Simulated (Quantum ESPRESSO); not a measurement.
# CdS (Hawleyite): phonons by level of theory, part 5 of 7

Aim: how far do the phonons of CdS (Hawleyite) hang on the functional and the potentials?

Quantum ESPRESSO 7.5; DFT LDA, scalar-relativistic, plane waves, PseudoDojo norm-conserving pseudopotentials.

So far, highest optical zone-centre mode (no LO-TO term) (cm⁻¹): step 6 (modes with the sum rule) 244; step 18 (PBE D3(BJ) GBRV ultrasoft, cell volume +5.1 %, cutoff 40 Ry) 233.

## Step 20: Relaxing the cell and atoms, Wu-Cohen GGA, GBRV ultrasoft

The potential files stay those of the level before; they were made for another functional, which input_dft overrides.

This step: DFT Wu-Cohen GGA, scalar-relativistic, plane waves, GBRV ultrasoft pseudopotentials (Quantum ESPRESSO 7.5).

File relax.in:

```
 &control
    calculation='vc-relax',
    prefix='x',
    outdir='./tmp',
    pseudo_dir='./pseudo',
    tprnfor=.true.,
    tstress=.true.,
    forc_conv_thr=2.0d-05,
    etot_conv_thr=1.0d-07,
    nstep=40,
 /
 &system
    ibrav=0,
    nat=2,
    ntyp=2,
    ecutwfc=48,
    ecutrho=288.0,
    input_dft='wc',
    occupations='fixed',
    nbnd=11,
 /
 &electrons
    conv_thr=1.0d-11,
    mixing_beta=0.7,
    electron_maxstep=100,
 /
 &ions
 /
 &cell
    press_conv_thr=0.2,
 /
ATOMIC_SPECIES
 Cd    112.4140  Cd.upf
 S      32.0600  S.upf
CELL_PARAMETERS angstrom
    -2.879839326    0.000000000    2.879839326
     0.000000000    2.879839326    2.879839326
    -2.879839326    2.879839326    0.000000000
ATOMIC_POSITIONS crystal
 Cd     0.000000000   0.000000000   0.000000000
 S      0.250000000   0.250000000   0.250000000
K_POINTS automatic
 8 8 8 0 0 0
```

The run is started by

```console
$ OMP_NUM_THREADS=1 mpirun -n 4 pw.x -nk 4 -in relax.in > relax.out
```

What it wrote:

```text
[banners, grids, parts of the stress and lines that vanish by symmetry left out]
[banner, memory and clock lines left out]
Program PWSCF v.7.5

[...]
Exchange-correlation= WC
                           (   1   4  11   4   0   0   0)
[...]
kinetic-energy cutoff     =      48.0000  Ry
     charge density cutoff     =     288.0000  Ry
     scf convergence threshold =      1.0E-11
[...]
energy convergence thresh.=      1.0E-07
     force convergence thresh. =      2.0E-05
     press convergence thresh. =      2.0E-01
     Exchange-correlation= WC
                           (   1   4  11   4   0   0   0)
[...]
24 Sym. Ops. (no inversion) found
[...]
number of k points=    29
[...]
End of self-consistent calculation
[...]
highest occupied, lowest unoccupied level (ev):     6.0143    7.0190
!    total energy              =    -138.69984242 Ry
[...]
kinetic-energy cutoff     =      48.0000  Ry
     charge density cutoff     =     288.0000  Ry
     scf convergence threshold =      1.0E-13
[...]
press convergence thresh. =      2.0E-01
     Exchange-correlation= WC
                           (   1   4  11   4   0   0   0)
[...]
24 Sym. Ops. (no inversion) found
[...]
number of k points=    29
[...]
End of self-consistent calculation
[...]
highest occupied, lowest unoccupied level (ev):     5.4953    6.4264
!    total energy              =    -138.70108043 Ry
[...]
convergence has been achieved in  15 iterations
[...]
atom    1 type  1   force =     0.00000000    0.00000000    0.00000000
     atom    2 type  2   force =    -0.00000000   -0.00000000   -0.00000000
     Total force =     0.000000     Total SCF correction =     0.000000
[...]
total   stress  (Ry/bohr**3)                   (kbar)     P=       -0.99
[...]
XML data file, charge density, pseudopotentials, collected wavefunctions
```

The job ended after 34 s (4 MPI ranks of Arm Neoverse V1, shared host).

Relaxation path:

| step | energy less that of the first step (eV) | largest force (eV/Å) | pressure (GPa) | volume (Å³) |
| --- | --- | --- | --- | --- |
| 1 | 0.0000 | 0.0000 | 2.55 | 47.77 |
| 2 | -0.0082 | 0.0000 | 1.66 | 48.39 |
| 3 | -0.0133 | 0.0000 | 0.73 | 49.08 |
| 4 | -0.0147 | 0.0000 | 0.03 | 49.65 |
| 5 | -0.0147 | 0.0000 | 0.00 | 49.68 |
| 6 | -0.0147 | 0.0000 | 0.00 | 49.68 |
| 7 | -0.0168 | 0.0000 | -0.10 | 49.68 |

| conventional cell, symmetrised | before | after | change |
| --- | --- | --- | --- |
| a (Å) | 5.760 | 5.835 | +1.3 % |
| b (Å) | 5.760 | 5.835 | +1.3 % |
| c (Å) | 5.760 | 5.835 | +1.3 % |
| volume (Å³/atom) | 23.88 | 24.84 | +4.0 % |

Final coordinates:

```cif
data_structure
_symmetry_space_group_name_H-M 'P 1'
_symmetry_Int_Tables_number 1
_cell_length_a 4.1263
_cell_length_b 4.1263
_cell_length_c 4.1263
_cell_angle_alpha 60.000
_cell_angle_beta 60.000
_cell_angle_gamma 60.000
_cell_volume 49.68
loop_
_atom_site_label
_atom_site_type_symbol
_atom_site_fract_x
_atom_site_fract_y
_atom_site_fract_z
_atom_site_occupancy
Cd1 Cd 0.00000 0.00000 0.00000 1
S2 S 0.25000 0.25000 0.25000 1
```

Numbers from this step:

```
volume per atom   : 24.84 Å³
pressure          : -0.09900 GPa
gap on the k-mesh : 0.9311 eV
```

The volume changes by +4.0 % from the cell with which this run began.

## Step 21: Ground state, Wu-Cohen GGA, GBRV ultrasoft

File scf.in:

```
 &control
    calculation='scf',
    prefix='x',
    outdir='./tmp',
    pseudo_dir='./pseudo',
    tprnfor=.true.,
    tstress=.true.,
 /
 &system
    ibrav=0,
    nat=2,
    ntyp=2,
    ecutwfc=40.0,
    ecutrho=240.0,
    input_dft='wc',
    occupations='fixed',
    nbnd=11,
 /
 &electrons
    conv_thr=1.0d-12,
    mixing_beta=0.7,
    electron_maxstep=100,
 /
ATOMIC_SPECIES
 Cd    112.4140  Cd.upf
 S      32.0600  S.upf
CELL_PARAMETERS angstrom
    -2.917726863    0.000000000    2.917726863
     0.000000000    2.917726863    2.917726863
    -2.917726863    2.917726863    0.000000000
ATOMIC_POSITIONS crystal
 Cd     0.000000000   0.000000000   0.000000000
 S      0.250000000   0.250000000   0.250000000
K_POINTS automatic
 8 8 8 0 0 0
```

The run is started by

```console
$ OMP_NUM_THREADS=1 mpirun -n 4 pw.x -nk 4 -in scf.in > scf.out
```

What it wrote:

```text
[banners, grids, parts of the stress and lines that vanish by symmetry left out]
[banner, memory and clock lines left out]
Program PWSCF v.7.5

[...]
Exchange-correlation= WC
                           (   1   4  11   4   0   0   0)
[...]
kinetic-energy cutoff     =      40.0000  Ry
     charge density cutoff     =     240.0000  Ry
     scf convergence threshold =      1.0E-12
[...]
Exchange-correlation= WC
                           (   1   4  11   4   0   0   0)
[...]
24 Sym. Ops. (no inversion) found
[...]
number of k points=    29
[...]
End of self-consistent calculation
[...]
highest occupied, lowest unoccupied level (ev):     5.4954    6.4262
!    total energy              =    -138.70059845 Ry
[...]
convergence has been achieved in  19 iterations
[...]
atom    1 type  1   force =     0.00000000    0.00000000    0.00000000
     atom    2 type  2   force =     0.00000000    0.00000000    0.00000000
     Total force =     0.000000     Total SCF correction =     0.000000
[...]
total   stress  (Ry/bohr**3)                   (kbar)     P=       -0.66
[...]
XML data file, charge density, pseudopotentials, collected wavefunctions
```

Elapsed: 6.3 s, on 4 MPI ranks; 25 s of CPU time.

This step gave:

* pressure: -0.066 GPa
* gap on the k-mesh: 0.9308 eV

## Step 22: Zone-centre response, Wu-Cohen GGA, GBRV ultrasoft

It starts from a fresh copy of the ground state of step 21.

File ph.in:

```
phonons
 &inputph
    prefix='x',
    outdir='./tmp',
    fildyn='g.dyn',
    tr2_ph=1.0d-18,
    epsil=.true.,
 /
0.000000000000 0.000000000000 0.000000000000
```

The run is started by

```console
$ OMP_NUM_THREADS=1 mpirun -n 4 ph.x -nk 4 -in ph.in > ph.out
```

What it wrote:

```text
[banners, grids, parts of the stress and lines that vanish by symmetry left out]
[banner, memory and clock lines left out]
Program PHONON v.7.5

[...]
Exchange-correlation= WC
                           (   1   4  11   4   0   0   0)
[...]
kinetic-energy cut-off    =      40.0000  Ry
     charge density cut-off    =     240.0000  Ry
     convergence threshold     =      1.0E-18
[...]
Exchange-correlation= WC
                           (   1   4  11   4   0   0   0)
[...]
q = (   0.0000000   0.0000000   0.0000000 )
     25 Sym.Ops. (with q -> -q+G )
     G cutoff =  369.6311  (  20995 G-vectors)     FFT grid: ( 40, 40, 40)
     G cutoff =  246.4207  (  11575 G-vectors)  smooth grid: ( 32, 32, 32)
     number of k points=    29
[...]
Mode symmetry, T_d (-43m)  point group:
[...]
Dielectric constant
[...]
End of electric fields calculation
          Dielectric constant in cartesian axis
[...]
Ey  (        0.00000        2.21847       -0.00000 )
      Ez  (        0.00000       -0.00000        2.21847 )
           atom    2  S     Mean Z*:       -2.23496
      Ex  (       -2.23496       -0.00000        0.00000 )
      Ey  (        0.00000       -2.23496       -0.00000 )
      Ez  (        0.00000       -0.00000       -2.23496 )
          Effective charges Sum: Mean:       -0.01649
[...]
Effective charges (d Force / dE) in cartesian axis with asr applied:
           atom    1  Cd    Mean Z*:        2.22672
[...]
atom    2  S     Mean Z*:       -2.22672
[...]
q = (    0.000000000   0.000000000   0.000000000 )
[...]
freq (    1) =      -0.122164 [THz] =      -4.074963 [cm-1]
     freq (    2) =      -0.122164 [THz] =      -4.074963 [cm-1]
     freq (    3) =      -0.122164 [THz] =      -4.074963 [cm-1]
     freq (    4) =       7.001323 [THz] =     233.539004 [cm-1]
     freq (    5) =       7.001323 [THz] =     233.539004 [cm-1]
     freq (    6) =       7.001323 [THz] =     233.539004 [cm-1]
[...]
Mode symmetry, T_d (-43m)  point group:
     freq (   1-   3) =         -4.1  [cm-1]   --> T_2  G_15 P_4   I+R
     freq (   4-   6) =        233.5  [cm-1]   --> T_2  G_15 P_4   I+R
```

Run time: 65 s. Hardware: 4 MPI ranks.

Read from the output:

* miss of the charge sum rule: 0.01649 e
* largest acoustic frequency at the zone centre before the sum rule: -4.07 cm⁻¹
* highest optical zone-centre mode (no LO-TO term): 233.5 cm⁻¹
* lowest optical zone-centre mode: 233.5 cm⁻¹
* mean high-frequency dielectric constant: 7.403
* largest Born charge in size (third of the trace): 2.235 e

Born charge (rows field, columns displacement), before the sum rule (e), principal values of the symmetric part by kind of site:

| atom | atoms with these values | low | middle | high | mean |
| --- | --- | --- | --- | --- | --- |
| Cd1 | 1 | 2.22 | 2.22 | 2.22 | 2.22 |
| S2 | 1 | -2.23 | -2.23 | -2.23 | -2.23 |

In full for S2:

```
-2.23  0.00  0.00
 0.00 -2.23  0.00
 0.00  0.00 -2.23
```

The acoustic modes at Γ come out as far as 4.1 cm⁻¹ from zero, where they should vanish, a small numerical error; the Born charges miss their sum rule by 0.016 e, which is good.

## Step 23: Modes with the sum rule, Wu-Cohen GGA, GBRV ultrasoft

File dynmat.in:

```
 &input
    fildyn='g.dyn',
    asr='simple',
    fileig='dynmat.eig',
    lperm=.true.,
 /
```

The run is started by

```console
$ dynmat.x -in dynmat.in > dynmat.out
```

What it wrote:

```text
[banners, grids, parts of the stress and lines that vanish by symmetry left out]
[banner, memory and clock lines left out]
Program DYNMAT v.7.5

     Reading Dynamical Matrix from file g.dyn
     ...Force constants read
     ...epsilon and Z* read
     A direction for q was not specified:TO-LO splitting will be absent

     Polarizability (A^3 units)
     multiply by 0.319042 for Clausius-Mossotti correction
        25.313195   -0.000000    0.000000
        -0.000000   25.313195    0.000000
[...]
IR activities are in (D/A)^2/amu units

# mode   [cm-1]    [THz]      IR
    1     -0.00   -0.0000    0.0000
    2     -0.00   -0.0000    0.0000
    3     -0.00   -0.0000    0.0000
    4    233.64    7.0044    4.5857
    5    233.64    7.0044    4.5857
    6    233.64    7.0044    4.5857

Electronic dielectric permittivity tensor (relative, adimensional)
[...]
... with zone-center polar mode contributions
[...]
0.000000   11.009722    0.000000
         0.000000    0.000000   11.009722
```

Elapsed: 0.47 s, on 1 thread.

This step gave:

```
highest optical zone-centre mode (no LO-TO term) : 233.6 cm⁻¹
lowest optical zone-centre mode                  : 233.6 cm⁻¹
mean static dielectric constant                  : 11.01
```

Unit eigenvectors of the mass-weighted matrix after the sum rule; no LO-TO term. The modes at Γ (shares of kinetic energy by element, %):

| mode | frequency (cm⁻¹) | symmetry | Cd % | S % |
| --- | --- | --- | --- | --- |
| 1 | 0.0 | acoustic | 78 | 22 |
| 2 | 0.0 | acoustic | 78 | 22 |
| 3 | 0.0 | acoustic | 78 | 22 |
| 4 | 233.6 | T2 | 22 | 78 |
| 5 | 233.6 | T2 | 22 | 78 |
| 6 | 233.6 | T2 | 22 | 78 |

With Wu-Cohen GGA and GBRV ultrasoft the highest optical mode lies at 234 cm⁻¹, -4.2 % from the first level, in a cell 4.0 % larger.

## Step 24: A frozen mode, Wu-Cohen GGA, GBRV ultrasoft

The atoms are moved along one mode, by 0.015 Å at most in any Cartesian component, and the restoring forces give its frequency without the response code: a check of the response kernel of this functional.

File frozen.in:

```
 &control
    calculation='scf',
    prefix='x',
    outdir='./tmp',
    pseudo_dir='./pseudo',
    tprnfor=.true.,
 /
 &system
    ibrav=0,
    nat=2,
    ntyp=2,
    ecutwfc=40.0,
    ecutrho=240.0,
    input_dft='wc',
    occupations='fixed',
    nbnd=11,
 /
 &electrons
    conv_thr=1.0d-11,
    mixing_beta=0.7,
    electron_maxstep=100,
 /
ATOMIC_SPECIES
 Cd    112.4140  Cd.upf
 S      32.0600  S.upf
CELL_PARAMETERS angstrom
    -2.917726863    0.000000000    2.917726863
     0.000000000    2.917726863    2.917726863
    -2.917726863    2.917726863    0.000000000
ATOMIC_POSITIONS crystal
 Cd     0.000733134  -0.000733134  -0.000733134
 S      0.247429506   0.252570494   0.252570494
K_POINTS automatic
 8 8 8 0 0 0
```

The run is started by

```console
$ OMP_NUM_THREADS=1 mpirun -n 4 pw.x -nk 4 -in frozen.in > frozen.out
```

What it wrote:

```text
[banners, grids, parts of the stress and lines that vanish by symmetry left out]
[banner, memory and clock lines left out]
Program PWSCF v.7.5

[...]
Exchange-correlation= WC
                           (   1   4  11   4   0   0   0)
[...]
kinetic-energy cutoff     =      40.0000  Ry
     charge density cutoff     =     240.0000  Ry
     scf convergence threshold =      1.0E-11
[...]
Exchange-correlation= WC
                           (   1   4  11   4   0   0   0)
[...]
4 Sym. Ops. (no inversion) found
[...]
number of k points=    95
[...]
c_bands:  1 eigenvalues not converged
[...]
End of self-consistent calculation
[...]
highest occupied, lowest unoccupied level (ev):     5.5007    6.4267
!    total energy              =    -138.70053012 Ry
[...]
convergence has been achieved in  12 iterations
[...]
atom    1 type  1   force =    -0.00000000    0.00375202   -0.00000000
     atom    2 type  2   force =     0.00000000   -0.00375202    0.00000000
     Total force =     0.005306     Total SCF correction =     0.000000

     XML data file, charge density, pseudopotentials, collected wavefunctions
```

Elapsed: 10 s, on 4 MPI ranks.

Numbers from this step:

| Property | Result |
| --- | --- |
| gap on the k-mesh | 0.9260 eV |
| frequency from the forces | 233.6 cm⁻¹ |
| frequency from linear response | 233.6 cm⁻¹ |

The forces give 233.6 cm⁻¹ against 233.6 cm⁻¹ from linear response after the sum rule.

## Step 25: Relaxing the cell and atoms, vdW-DF-cx, GBRV ultrasoft

The potential files stay those of the level before; they were made for another functional, which input_dft overrides.

This step: DFT vdW-DF-cx, scalar-relativistic, plane waves, GBRV ultrasoft pseudopotentials (Quantum ESPRESSO 7.5).

Changes to relax.in since step 20:

```diff
@@ -17,3 +17,3 @@
     ecutrho=288.0,
-    input_dft='wc',
+    input_dft='vdw-df-cx',
     occupations='fixed',
```

The run is started by

```console
$ OMP_NUM_THREADS=1 mpirun -n 4 pw.x -nk 4 -in relax.in > relax.out
```

What it wrote:

```text
[banners, grids, parts of the stress and lines that vanish by symmetry left out]
[banner, memory and clock lines left out]
Program PWSCF v.7.5

[...]
Exchange-correlation= VDW-DF-CX
                           (   1   4  27   0   1   0   0)
[...]
kinetic-energy cutoff     =      48.0000  Ry
     charge density cutoff     =     288.0000  Ry
     scf convergence threshold =      1.0E-11
[...]
energy convergence thresh.=      1.0E-07
     force convergence thresh. =      2.0E-05
     press convergence thresh. =      2.0E-01
     Exchange-correlation= VDW-DF-CX
                           (   1   4  27   0   1   0   0)
[...]
24 Sym. Ops. (no inversion) found
[...]
number of k points=    29
[...]
End of self-consistent calculation
[...]
highest occupied, lowest unoccupied level (ev):     6.0409    7.1053
[...]
kinetic-energy cutoff     =      48.0000  Ry
     charge density cutoff     =     288.0000  Ry
     scf convergence threshold =      1.0E-13
[...]
press convergence thresh. =      2.0E-01
     Exchange-correlation= VDW-DF-CX
                           (   1   4  27   0   1   0   0)
[...]
24 Sym. Ops. (no inversion) found
[...]
number of k points=    29
[...]
End of self-consistent calculation
[...]
highest occupied, lowest unoccupied level (ev):     5.4115    6.3809
!    total energy              =    -138.74506744 Ry
[...]
convergence has been achieved in  15 iterations
[...]
atom    1 type  1   force =    -0.00000000    0.00000000   -0.00000000
     atom    2 type  2   force =    -0.00000000   -0.00000000   -0.00000000
     Total force =     0.000000     Total SCF correction =     0.000000
[...]
total   stress  (Ry/bohr**3)                   (kbar)     P=       -1.16
[...]
XML data file, charge density, pseudopotentials, collected wavefunctions
```

Elapsed: 65 s, on 4 MPI ranks; 4.3 min of CPU time.

The steps of the relaxation:

| step | energy less that of the first step (eV) | largest force (eV/Å) | pressure (GPa) | volume (Å³) |
| --- | --- | --- | --- | --- |
| 1 | 0.0000 | 0.0000 | 3.09 | 47.77 |
| 2 | -0.0120 | 0.0000 | 2.01 | 48.52 |
| 3 | -0.0196 | 0.0000 | 0.90 | 49.37 |
| 4 | -0.0217 | 0.0000 | 0.05 | 50.08 |
| 5 | -0.0217 | 0.0000 | 0.00 | 50.12 |
| 6 | -0.0217 | 0.0000 | 0.00 | 50.12 |
| 7 | -0.0244 | 0.0000 | -0.12 | 50.12 |

| conventional cell, symmetrised | before | after | change |
| --- | --- | --- | --- |
| a (Å) | 5.760 | 5.853 | +1.6 % |
| b (Å) | 5.760 | 5.853 | +1.6 % |
| c (Å) | 5.760 | 5.853 | +1.6 % |
| volume (Å³/atom) | 23.88 | 25.06 | +4.9 % |

Final coordinates:

```xyz
2
Lattice="-2.9263 0.0000 2.9263 0.0000 2.9263 2.9263 -2.9263 2.9263 0.0000" Properties=species:S:1:pos:R:3 pbc="T T T"
Cd    0.0000    0.0000    0.0000
S    -1.4631    1.4631    1.4631
```

Read from the output:

| Property | Result |
| --- | --- |
| volume per atom | 25.06 Å³ |
| pressure | -0.1160 GPa |
| gap on the k-mesh | 0.9694 eV |

The volume changes by +4.9 % from the cell with which this run began.

## Step 26: Relaxation, vdW-DF-cx, GBRV ultrasoft

Changes to relax.in since step 25:

```diff
@@ -35,5 +35,5 @@
 CELL_PARAMETERS angstrom
-    -2.879839326    0.000000000    2.879839326
-     0.000000000    2.879839326    2.879839326
-    -2.879839326    2.879839326    0.000000000
+    -2.926286134    0.000000000    2.926286134
+     0.000000000    2.926286134    2.926286134
+    -2.926286134    2.926286134    0.000000000
 ATOMIC_POSITIONS crystal
```

What it wrote:

```text
[banners, grids, parts of the stress and lines that vanish by symmetry left out]
[banner, memory and clock lines left out]
Program PWSCF v.7.5

[...]
Exchange-correlation= VDW-DF-CX
                           (   1   4  27   0   1   0   0)
[...]
kinetic-energy cutoff     =      48.0000  Ry
     charge density cutoff     =     288.0000  Ry
     scf convergence threshold =      1.0E-11
[...]
energy convergence thresh.=      1.0E-07
     force convergence thresh. =      2.0E-05
     press convergence thresh. =      2.0E-01
     Exchange-correlation= VDW-DF-CX
                           (   1   4  27   0   1   0   0)
[...]
24 Sym. Ops. (no inversion) found
[...]
number of k points=    29
[...]
End of self-consistent calculation
[...]
highest occupied, lowest unoccupied level (ev):     5.4115    6.3809
[...]
kinetic-energy cutoff     =      48.0000  Ry
     charge density cutoff     =     288.0000  Ry
     scf convergence threshold =      1.0E-13
[...]
press convergence thresh. =      2.0E-01
     Exchange-correlation= VDW-DF-CX
                           (   1   4  27   0   1   0   0)
[...]
24 Sym. Ops. (no inversion) found
[...]
number of k points=    29
[...]
End of self-consistent calculation
[...]
highest occupied, lowest unoccupied level (ev):     5.4373    6.4108
!    total energy              =    -138.74505770 Ry
[...]
convergence has been achieved in  15 iterations
[...]
atom    1 type  1   force =     0.00000000    0.00000000   -0.00000000
     atom    2 type  2   force =     0.00000000    0.00000000    0.00000000
     Total force =     0.000000     Total SCF correction =     0.000000
[...]
total   stress  (Ry/bohr**3)                   (kbar)     P=        0.07
[...]
XML data file, charge density, pseudopotentials, collected wavefunctions
```

Wall time 55 s (4 MPI ranks).

Little changed from the start: no atom moved by 0.005 Å and no cell edge by 0.1 %.

This step gave:

| Property | Result |
| --- | --- |
| volume per atom | 25.01 Å³ |
| pressure | 0.007000 GPa |
| gap on the k-mesh | 0.9735 eV |

The volume changes by -0.2 % from the cell with which this run began.

[end of part 5 of 7]

[Host names and launcher messages were left out of these logs when they were recorded.]

[Logs are printed without paths, hosts, clocks, repeated set-up lines and the standing remarks that a program may print on its own settings, such as how far it seeks lower states.]

[Hosts, paths, dates, database ids (printed as entryN), source tags and the programs' standing remarks are cut or masked in the printed files.]
